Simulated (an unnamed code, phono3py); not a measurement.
# MgO (Periclase, Fm-3m): solver, mesh and scattering choices in phono3py

The second- and third-order constants of MgO (Periclase) come from an earlier supercell run; what does phono3py make of them?

Measurements to reproduce:
- thermal conductivity 60 W/m/K near room temperature (given in “Combining the AFLOW GIBBS and Elastic Libraries to efficiently and robustly screen thermo-mechanical properties of solids”, 2017, arXiv:1611.05714)
- thermal conductivity 60 W/m/K near room temperature (given in “Predicting the lattice thermal conductivity of solids by solving the Boltzmann transport equation: AFLOW - AAPL an automated, accurate and efficient framework”, 2017, arXiv:1611.05481)

Main program and level: the unnamed code and phono3py 4.10.0; DFT PBEsol, scalar-relativistic, plane waves, PAW; PAW set soft_1, in the first sound run; inputs show where later runs differ.

The database entry behind the starting cell differs from later determinations by our own check (about 0.1 % long), so it need not match the best structure at ambient conditions.

**1. Starting point**

It takes space group Fm-3m (No. 225, cubic). Conventional cell: a = 4.215 Å, b = 4.215 Å, c = 4.215 Å, α = 90.00°, β = 90.00°, γ = 90.00°. Nearest to Mg lie 6 O at 2.11 Å. Nearest to O lie 6 Mg at 2.11 Å. Farther neighbours and most contacts between anions are not listed.

**2. The earlier run that gave the force constants**

The input, input.yaml:

```yaml
crystal:
  lattice:
    - [0.0, 2.1074831293, 2.1074831293]
    - [2.1074831293, 0.0, 2.1074831293]
    - [2.1074831293, 2.1074831293, 0.0]
  atoms:
    - { symbol: Mg, position: [0.0, 0.0, 0.0] }
    - { symbol: O, position: [0.5, 0.5, 0.5] }
kpoints:
  mp_grid: { grid: [12, 12, 12] }
hamiltonian:
  xc: pbesol
  pseudopotentials: { kind: paw, paw: { folder: soft_1 }, xc_functional: pbe }
scf:
  occupations: { method: fixed }
  lower_state_search: "off"
output:
  eigenvalues: true
phonons:
  method: fd
  dielectric: true
  qmesh: [6, 6, 6]
  temperatures: { t_max: 1000, t_step: 50 }
  qpath:
    path:
      - [[0.0, 0.0, 0.0], [0.5, 0.0, 0.5], [0.5, 0.25, 0.75], [0.375, 0.375, 0.75], [0.0, 0.0, 0.0], [0.5, 0.5, 0.5], [0.625, 0.25, 0.625], [0.5, 0.25, 0.75], [0.5, 0.5, 0.5], [0.375, 0.375, 0.75]]
      - [[0.625, 0.25, 0.625], [0.5, 0.0, 0.5]]
    npoints: 10
  third_order: { supercell: [3, 3, 3], pair_cutoff: 3.13 }
  lattice_thermal_conductivity:
    qmesh: [25, 25, 25]
    temperatures: [100.0, 150.0, 200.0, 300.0, 400.0, 500.0, 600.0, 800.0]
    isotope_mass_variance:
      - { species: Mg, variance: 0.0007399 }
      - { species: O, variance: 3.359e-05 }
    solution: relaxation_time
```

Run with:

```console
dft run input.yaml --threads 18 --pin off --max-ram 92160MiB --backend cuda --events-out ev --progress --plain --runs-dir out --max-vram 78GiB
```

It took 4.4 min on 1 × NVIDIA GB200 with 18 threads of Arm Neoverse V2, shared host; peak memory 2.3 GiB; 38 min of CPU time.

Numbers from this step:

```yaml
highest_frequency: 691.1 cm⁻¹
kappa_at_300_k_relaxation_time: 53.06 W/m/K
dipole_term: run
third_order_blocks: 350
```

**3. Relaxation-time solution**

The base run: each mode relaxes on its own with natural isotopes, and rates are split into normal and umklapp parts.

This step: DFT PBEsol, scalar-relativistic, plane waves, PAW; PAW set soft_1; phono3py on the unnamed code's force constants (phono3py 4.10.0).

The input, phono3py.yaml:

```yaml
phono3py:
  version: "4.10.0"
  frequency_unit_conversion_factor: 15.633302
  symmetry_tolerance: 1.00000e-05

physical_unit:
  atomic_mass: "AMU"
  length: "angstrom"

space_group:
  type: "Fm-3m"
  number: 225
  Hall_symbol: "-F 4 2 3"

primitive_matrix:
- [  1.000000000000000,  0.000000000000000,  0.000000000000000 ]
- [  0.000000000000000,  1.000000000000000,  0.000000000000000 ]
- [  0.000000000000000,  0.000000000000000,  1.000000000000000 ]

supercell_matrix:
- [   3,   0,   0 ]
- [   0,   3,   0 ]
- [   0,   0,   3 ]

# [primitive_cell block left out]
unit_cell:
  lattice:
  - [     0.000000000000000,     2.107483129300000,     2.107483129300000 ] # a
  - [     2.107483129300000,     0.000000000000000,     2.107483129300000 ] # b
  - [     2.107483129300000,     2.107483129300000,     0.000000000000000 ] # c
  points:
  - symbol: Mg # 1
    coordinates: [  0.000000000000000,  0.000000000000000,  0.000000000000000 ]
    mass: 24.305000
    reduced_to: 1
  - symbol: O # 2
    coordinates: [  0.500000000000000,  0.500000000000000,  0.500000000000000 ]
    mass: 15.999000
    reduced_to: 2

# [supercell block left out]
phonon_supercell_matrix:
- [   6,   0,   0 ]
- [   0,   6,   0 ]
- [   0,   0,   6 ]

# [phonon_primitive_cell block left out]
# [phonon_supercell block left out]
nac:
  born_effective_charge:
  - # 1 (Mg)
    - [  1.980494446293857,  0.000000000000000,  0.000000000000000 ]
    - [  0.000000000000000,  1.980494446293857,  0.000000000000000 ]
    - [  0.000000000000000,  0.000000000000000,  1.980494446293856 ]
  - # 2 (O)
    - [ -1.980494446293857,  0.000000000000000,  0.000000000000000 ]
    - [  0.000000000000000, -1.980494446293857,  0.000000000000000 ]
    - [  0.000000000000000,  0.000000000000000, -1.980494446293856 ]
  dielectric_constant:
    - [  3.245085436946111,  0.000000000000000,  0.000000000000000 ]
    - [  0.000000000000000,  3.245085436946111,  0.000000000000000 ]
    - [  0.000000000000000,  0.000000000000000,  3.245085436946111 ]
  unit_conversion_factor: 14.399645
```

Run with:

```console
phono3py phono3py.yaml --mesh 25 25 25 --br --isotope --nu --ts 100 150 200 300 400 500 600 800
```

The program printed:

```text
Rust backend (phonors) using rayon (8 threads).
Running in phono3py.load mode.
Spglib version 2.8.0
----------------------------- General settings -----------------------------
Run mode: conductivity-RTA
HDF5 data compression filter: gzip
Crystal structure was read from "phono3py.yaml".
Supercell (dim): [3 3 3]
Phonon supercell (dim-fc2): [6 6 6]
Primitive matrix:
  [1. 0. 0.]
  [0. 1. 0.]
  [0. 0. 1.]
Spacegroup: Fm-3m (225)
Use -v option to watch primitive cell, unit cell, and supercell structures.
NAC parameters were read from "phono3py.yaml".
fc3 was read from "fc3.hdf5".
fc2 was read from "fc2.hdf5".
----------------------------- Force constants ------------------------------
Max drift of fc3: 0.00000100 (yxx) 0.00000100 (yxx) 0.00000100 (yxx)
Max drift of fc2: 0.00001800 (yy) 0.00001800 (yy)
--------------------------- Calculation settings ---------------------------
Non-analytical term correction (NAC): True
NAC unit conversion factor:  14.39964
BZ integration: Tetrahedron-method
Temperature:  100.0  150.0  200.0  300.0  400.0 ... 800.0
Cutoff frequency: 0.01
Mesh sampling: [ 25 25 25 ]
Generating grid system ... [ 25 25 25 ]
fc3-r2q-transformation over three atoms: True
========================== Warning ==========================
 Phonon frequency of band index 1 at Gamma is calculated to be 0.010153.
 But this frequency is forced to be zero.
=============================================================
========================== Warning ==========================
 Phonon frequency of band index 2 at Gamma is calculated to be 0.010153.
 But this frequency is forced to be zero.
=============================================================
========================== Warning ==========================
 Phonon frequency of band index 3 at Gamma is calculated to be 0.010153.
 But this frequency is forced to be zero.
=============================================================
--------------------------- Phonon calculations ----------------------------
Use NAC by Gonze et al. (no real space sum in current implementation)
  PRB 50, 13035(R) (1994), PRB 55, 10355 (1997)
  G-cutoff distance: 1.56, Number of G-points: 307, Lambda: 0.29
Running harmonic phonon calculations...
-------------------- Lattice thermal conductivity (RTA) --------------------
Running heat capacity calculations...
Running velocity calculations...
Running isotope scattering calculations with tetrahedron method...
======================= Grid point 0 (1/455) =======================
q-point: ( 0.00  0.00  0.00)
Boundary mean free path (millimeter): 1000.000
Mass variance parameters: 7.40e-04 3.36e-05
Number of triplets: 455
Frequency     group velocity (x, y, z)     |gv|
   0.010   (   0.000    0.000    0.000)    0.000
   0.010   (   0.000    0.000    0.000)    0.000
   0.010   (   0.000    0.000    0.000)    0.000
  11.607   (   0.000    0.000    0.000)    0.000
  11.607   (   0.000    0.000    0.000)    0.000
  11.607   (   0.000    0.000    0.000)    0.000
======================= Grid point 1 (2/455) =======================
q-point: ( 0.04  0.00  0.00)
Boundary mean free path (millimeter): 1000.000
Mass variance parameters: 7.40e-04 3.36e-05
Number of triplets: 1469
Frequency     group velocity (x, y, z)     |gv|
   0.934   ( -32.640   32.640   32.640)   56.535
   0.934   ( -32.640   32.640   32.640)   56.535
   1.626   ( -56.917   56.917   56.917)   98.584
  11.600   (   0.483   -0.483   -0.483)    0.836
  11.600   (   0.483   -0.483   -0.483)    0.836
  20.728   (   1.722   -1.722   -1.722)    2.983
[452 grid points left out]
======================= Grid point 4107 (455/455) =======================
q-point: ( 0.72  0.48  0.24)
Boundary mean free path (millimeter): 1000.000
Mass variance parameters: 7.40e-04 3.36e-05
Number of triplets: 4069
Frequency     group velocity (x, y, z)     |gv|
  10.117   (   0.000    1.060   17.491)   17.523
  10.921   (  -0.000   24.139    2.145)   24.235
  11.246   (   0.000  -19.327  -18.169)   26.526
  12.889   (   0.000   -1.488    7.499)    7.645
  14.487   (  -0.000   19.943    1.824)   20.026
  14.711   (   0.000  -19.555   -5.344)   20.272
=================== End of collection of collisions ===================
----------- Thermal conductivity (W/m-k) with tetrahedron method -----------
#  T(K)        xx         yy         zz         yz         xz         xy
  100.0     220.626    220.626    220.626     -0.000     -0.000      0.000
  150.0     108.499    108.499    108.499     -0.000     -0.000      0.000
  200.0      77.621     77.621     77.621     -0.000     -0.000      0.000
  300.0      52.858     52.858     52.858     -0.000     -0.000      0.000
  400.0      40.838     40.838     40.838     -0.000     -0.000      0.000
  500.0      33.397     33.397     33.397     -0.000     -0.000      0.000
  600.0      28.281     28.281     28.281     -0.000     -0.000      0.000
  800.0      21.668     21.668     21.668     -0.000     -0.000      0.000

Thermal conductivity related properties were written into
"kappa-m252525.hdf5".
Summary of calculation was written in "phono3py.yaml".
```

Elapsed: 2.6 min, on 8 threads of AMD EPYC 7R43, shared host; peak memory 0.13 GiB.

This step gave:

```
κ at 300 K                                       : 52.86 W/m/K
κ xx, yy, zz at 300 K                            : 52.86, 52.86, 52.86 W/m/K
normal share of three-phonon scattering at 300 K : 0.686
```

W/m/K. Kappa, by row:

| T (K) | xx | yy | zz | yz | xz | xy |
| --- | --- | --- | --- | --- | --- | --- |
| 100 | 220.6 | 220.6 | 220.6 | 0 | 0 | 0 |
| 150 | 108.5 | 108.5 | 108.5 | 0 | 0 | 0 |
| 200 | 77.62 | 77.62 | 77.62 | 0 | 0 | 0 |
| 300 | 52.86 | 52.86 | 52.86 | 0 | 0 | 0 |
| 400 | 40.84 | 40.84 | 40.84 | 0 | 0 | 0 |
| 500 | 33.4 | 33.4 | 33.4 | 0 | 0 | 0 |
| 600 | 28.28 | 28.28 | 28.28 | 0 | 0 | 0 |
| 800 | 21.67 | 21.67 | 21.67 | 0 | 0 | 0 |

Table of lattice thermal conductivity, xx by temperature:

| temperature (K) | lattice thermal conductivity, xx (W/m/K) |
| --- | --- |
| 100 | 221 |
| 150 | 108 |
| 200 | 77.6 |
| 300 | 52.9 |
| 400 | 40.8 |
| 500 | 33.4 |
| 600 | 28.3 |
| 800 | 21.7 |

The mean scattering rate at 300 K by frequency:

| frequency (THz) | normal (1/ps) | umklapp (1/ps) |
| --- | --- | --- |
| 0.43 | - | - |
| 1.30 | 0.0239 | 0.00238 |
| 2.16 | 0.0493 | 0.0134 |
| 3.03 | 0.108 | 0.0302 |
| 3.89 | 0.218 | 0.0645 |
| 4.75 | 0.261 | 0.077 |
| 5.62 | 0.241 | 0.0769 |
| 6.48 | 0.211 | 0.0761 |
| 7.35 | 0.175 | 0.0878 |
| 8.21 | 0.135 | 0.102 |
| 9.08 | 0.106 | 0.0852 |
| 9.94 | 0.103 | 0.0689 |
| 10.81 | 0.162 | 0.071 |
| 11.67 | 0.235 | 0.0549 |
| 12.54 | 0.264 | 0.0534 |
| 13.40 | 0.209 | 0.0958 |
| 14.26 | 0.197 | 0.213 |
| 15.13 | 0.332 | 0.378 |
| 15.99 | 0.49 | 0.48 |
| 16.86 | 0.781 | 0.528 |
| 17.72 | 1.23 | 0.471 |
| 18.59 | 2.01 | 0.596 |
| 19.45 | 4.06 | 1.25 |
| 20.32 | 4.23 | 1.18 |

The base value at 300 K is 52.9 W/(m K).

The lattice thermal conductivity, xx is 52.9 W/m/K at 300 K, going as T^-0.9 above 200 K.

**4. Two programs, one set of constants**

This step: DFT PBEsol, scalar-relativistic, plane waves, PAW; PAW set soft_1 (unnamed code).

The unnamed code's figure includes its coherence part. Comparison, by row:

| T (K) | unnamed-code RTA (W/m/K) | phono3py RTA (W/m/K) | difference (%) |
| --- | --- | --- | --- |
| 100 | 221 | 220.6 | -0.18 |
| 150 | 108.7 | 108.5 | -0.18 |
| 200 | 77.8 | 77.62 | -0.23 |
| 300 | 53.06 | 52.86 | -0.38 |
| 400 | 41.08 | 40.84 | -0.58 |
| 500 | 33.67 | 33.4 | -0.8 |
| 600 | 28.58 | 28.28 | -1.05 |
| 800 | 22.02 | 21.67 | -1.59 |

**5. Without isotopes, third order supercell 3×3×3, supercell 6×6×6**

Leaving out the isotope term shows how much the natural mass disorder scatters.

This step: DFT PBEsol, scalar-relativistic, plane waves, PAW; PAW set soft_1; phono3py on the unnamed code's force constants (phono3py 4.10.0).

phono3py.yaml is that of step 3.

Run with:

```console
phono3py phono3py.yaml --mesh 25 25 25 --br --ts 100 150 200 300 400 500 600 800
```

The program printed:

```text
[banner, memory and clock lines left out]
Rust backend (phonors) using rayon (8 threads).
Running in phono3py.load mode.
Spglib version 2.8.0
----------------------------- General settings -----------------------------
Run mode: conductivity-RTA
HDF5 data compression filter: gzip
Crystal structure was read from "phono3py.yaml".
Supercell (dim): [3 3 3]
Phonon supercell (dim-fc2): [6 6 6]
Primitive matrix:
  [1. 0. 0.]
  [0. 1. 0.]
  [0. 0. 1.]
Spacegroup: Fm-3m (225)
Use -v option to watch primitive cell, unit cell, and supercell structures.
NAC parameters were read from "phono3py.yaml".
fc3 was read from "fc3.hdf5".
fc2 was read from "fc2.hdf5".
----------------------------- Force constants ------------------------------
Max drift of fc3: 0.00000100 (yxx) 0.00000100 (yxx) 0.00000100 (yxx)
Max drift of fc2: 0.00001800 (yy) 0.00001800 (yy)
--------------------------- Calculation settings ---------------------------
Non-analytical term correction (NAC): True
NAC unit conversion factor:  14.39964
BZ integration: Tetrahedron-method
Temperature:  100.0  150.0  200.0  300.0  400.0 ... 800.0
Cutoff frequency: 0.01
Mesh sampling: [ 25 25 25 ]
Generating grid system ... [ 25 25 25 ]
fc3-r2q-transformation over three atoms: True
========================== Warning ==========================
 Phonon frequency of band index 1 at Gamma is calculated to be 0.010153.
 But this frequency is forced to be zero.
========================== Warning ==========================
 Phonon frequency of band index 2 at Gamma is calculated to be 0.010153.
 But this frequency is forced to be zero.
========================== Warning ==========================
 Phonon frequency of band index 3 at Gamma is calculated to be 0.010153.
 But this frequency is forced to be zero.
--------------------------- Phonon calculations ----------------------------
  PRB 50, 13035(R) (1994), PRB 55, 10355 (1997)
  G-cutoff distance: 1.56, Number of G-points: 307, Lambda: 0.29
Running harmonic phonon calculations...
-------------------- Lattice thermal conductivity (RTA) --------------------
Running heat capacity calculations...
Running velocity calculations...
======================= Grid point 0 (1/455) =======================
q-point: ( 0.00  0.00  0.00)
Boundary mean free path (millimeter): 1000.000
Number of triplets: 455
Frequency     group velocity (x, y, z)     |gv|
   0.010   (   0.000    0.000    0.000)    0.000
   0.010   (   0.000    0.000    0.000)    0.000
   0.010   (   0.000    0.000    0.000)    0.000
  11.607   (   0.000    0.000    0.000)    0.000
  11.607   (   0.000    0.000    0.000)    0.000
  11.607   (   0.000    0.000    0.000)    0.000
======================= Grid point 1 (2/455) =======================
q-point: ( 0.04  0.00  0.00)
Boundary mean free path (millimeter): 1000.000
Number of triplets: 1469
Frequency     group velocity (x, y, z)     |gv|
   0.934   ( -32.640   32.640   32.640)   56.535
   0.934   ( -32.640   32.640   32.640)   56.535
   1.626   ( -56.917   56.917   56.917)   98.584
  11.600   (   0.483   -0.483   -0.483)    0.836
  11.600   (   0.483   -0.483   -0.483)    0.836
  20.728   (   1.722   -1.722   -1.722)    2.983
[452 grid points left out]
======================= Grid point 4107 (455/455) =======================
q-point: ( 0.72  0.48  0.24)
Boundary mean free path (millimeter): 1000.000
Number of triplets: 4069
Frequency     group velocity (x, y, z)     |gv|
  10.117   (   0.000    1.060   17.491)   17.523
  10.921   (  -0.000   24.139    2.145)   24.235
  11.246   (   0.000  -19.327  -18.169)   26.526
  12.889   (   0.000   -1.488    7.499)    7.645
  14.487   (  -0.000   19.943    1.824)   20.026
  14.711   (   0.000  -19.555   -5.344)   20.272
=================== End of collection of collisions ===================
----------- Thermal conductivity (W/m-k) with tetrahedron method -----------
#  T(K)        xx         yy         zz         yz         xz         xy
  100.0     294.523    294.523    294.523     -0.000     -0.000      0.000
  150.0     143.024    143.024    143.024     -0.000     -0.000      0.000
  200.0      98.262     98.262     98.262     -0.000     -0.000      0.000
  300.0      62.782     62.782     62.782     -0.000     -0.000      0.000
  400.0      46.708     46.708     46.708     -0.000     -0.000      0.000
  500.0      37.289     37.289     37.289     -0.000     -0.000      0.000
  600.0      31.056     31.056     31.056     -0.000     -0.000      0.000
  800.0      23.287     23.287     23.287     -0.000     -0.000      0.000

Thermal conductivity related properties were written into
"kappa-m252525.hdf5".
Summary of calculation was written in "phono3py.yaml".
```

It took 2.3 min on 8 threads; peak memory 0.13 GiB; 17 min of CPU time.

This step gave:

* κ at 300 K: 62.78 W/m/K
* κ xx, yy, zz at 300 K: 62.78, 62.78, 62.78 W/m/K

W/m/K. Kappa, by row:

| T (K) | xx | yy | zz | yz | xz | xy |
| --- | --- | --- | --- | --- | --- | --- |
| 100 | 294.5 | 294.5 | 294.5 | 0 | 0 | 0 |
| 150 | 143 | 143 | 143 | 0 | 0 | 0 |
| 200 | 98.26 | 98.26 | 98.26 | 0 | 0 | 0 |
| 300 | 62.78 | 62.78 | 62.78 | 0 | 0 | 0 |
| 400 | 46.71 | 46.71 | 46.71 | 0 | 0 | 0 |
| 500 | 37.29 | 37.29 | 37.29 | 0 | 0 | 0 |
| 600 | 31.06 | 31.06 | 31.06 | 0 | 0 | 0 |
| 800 | 23.29 | 23.29 | 23.29 | 0 | 0 | 0 |

κ at 300 K goes from 52.9 in the base run to 62.8 W/(m K).

(Continued in part 2 of 6.)

[Logs are printed without paths, hosts, clocks, repeated set-up lines and the standing remarks that a program may print on its own settings, such as how far it seeks lower states.]

[Hosts, paths, dates, database ids (printed as entryN), source tags and the programs' standing remarks are cut or masked in the printed files.]

[A step with changed settings may run another functional than the one named; its input shows which.]
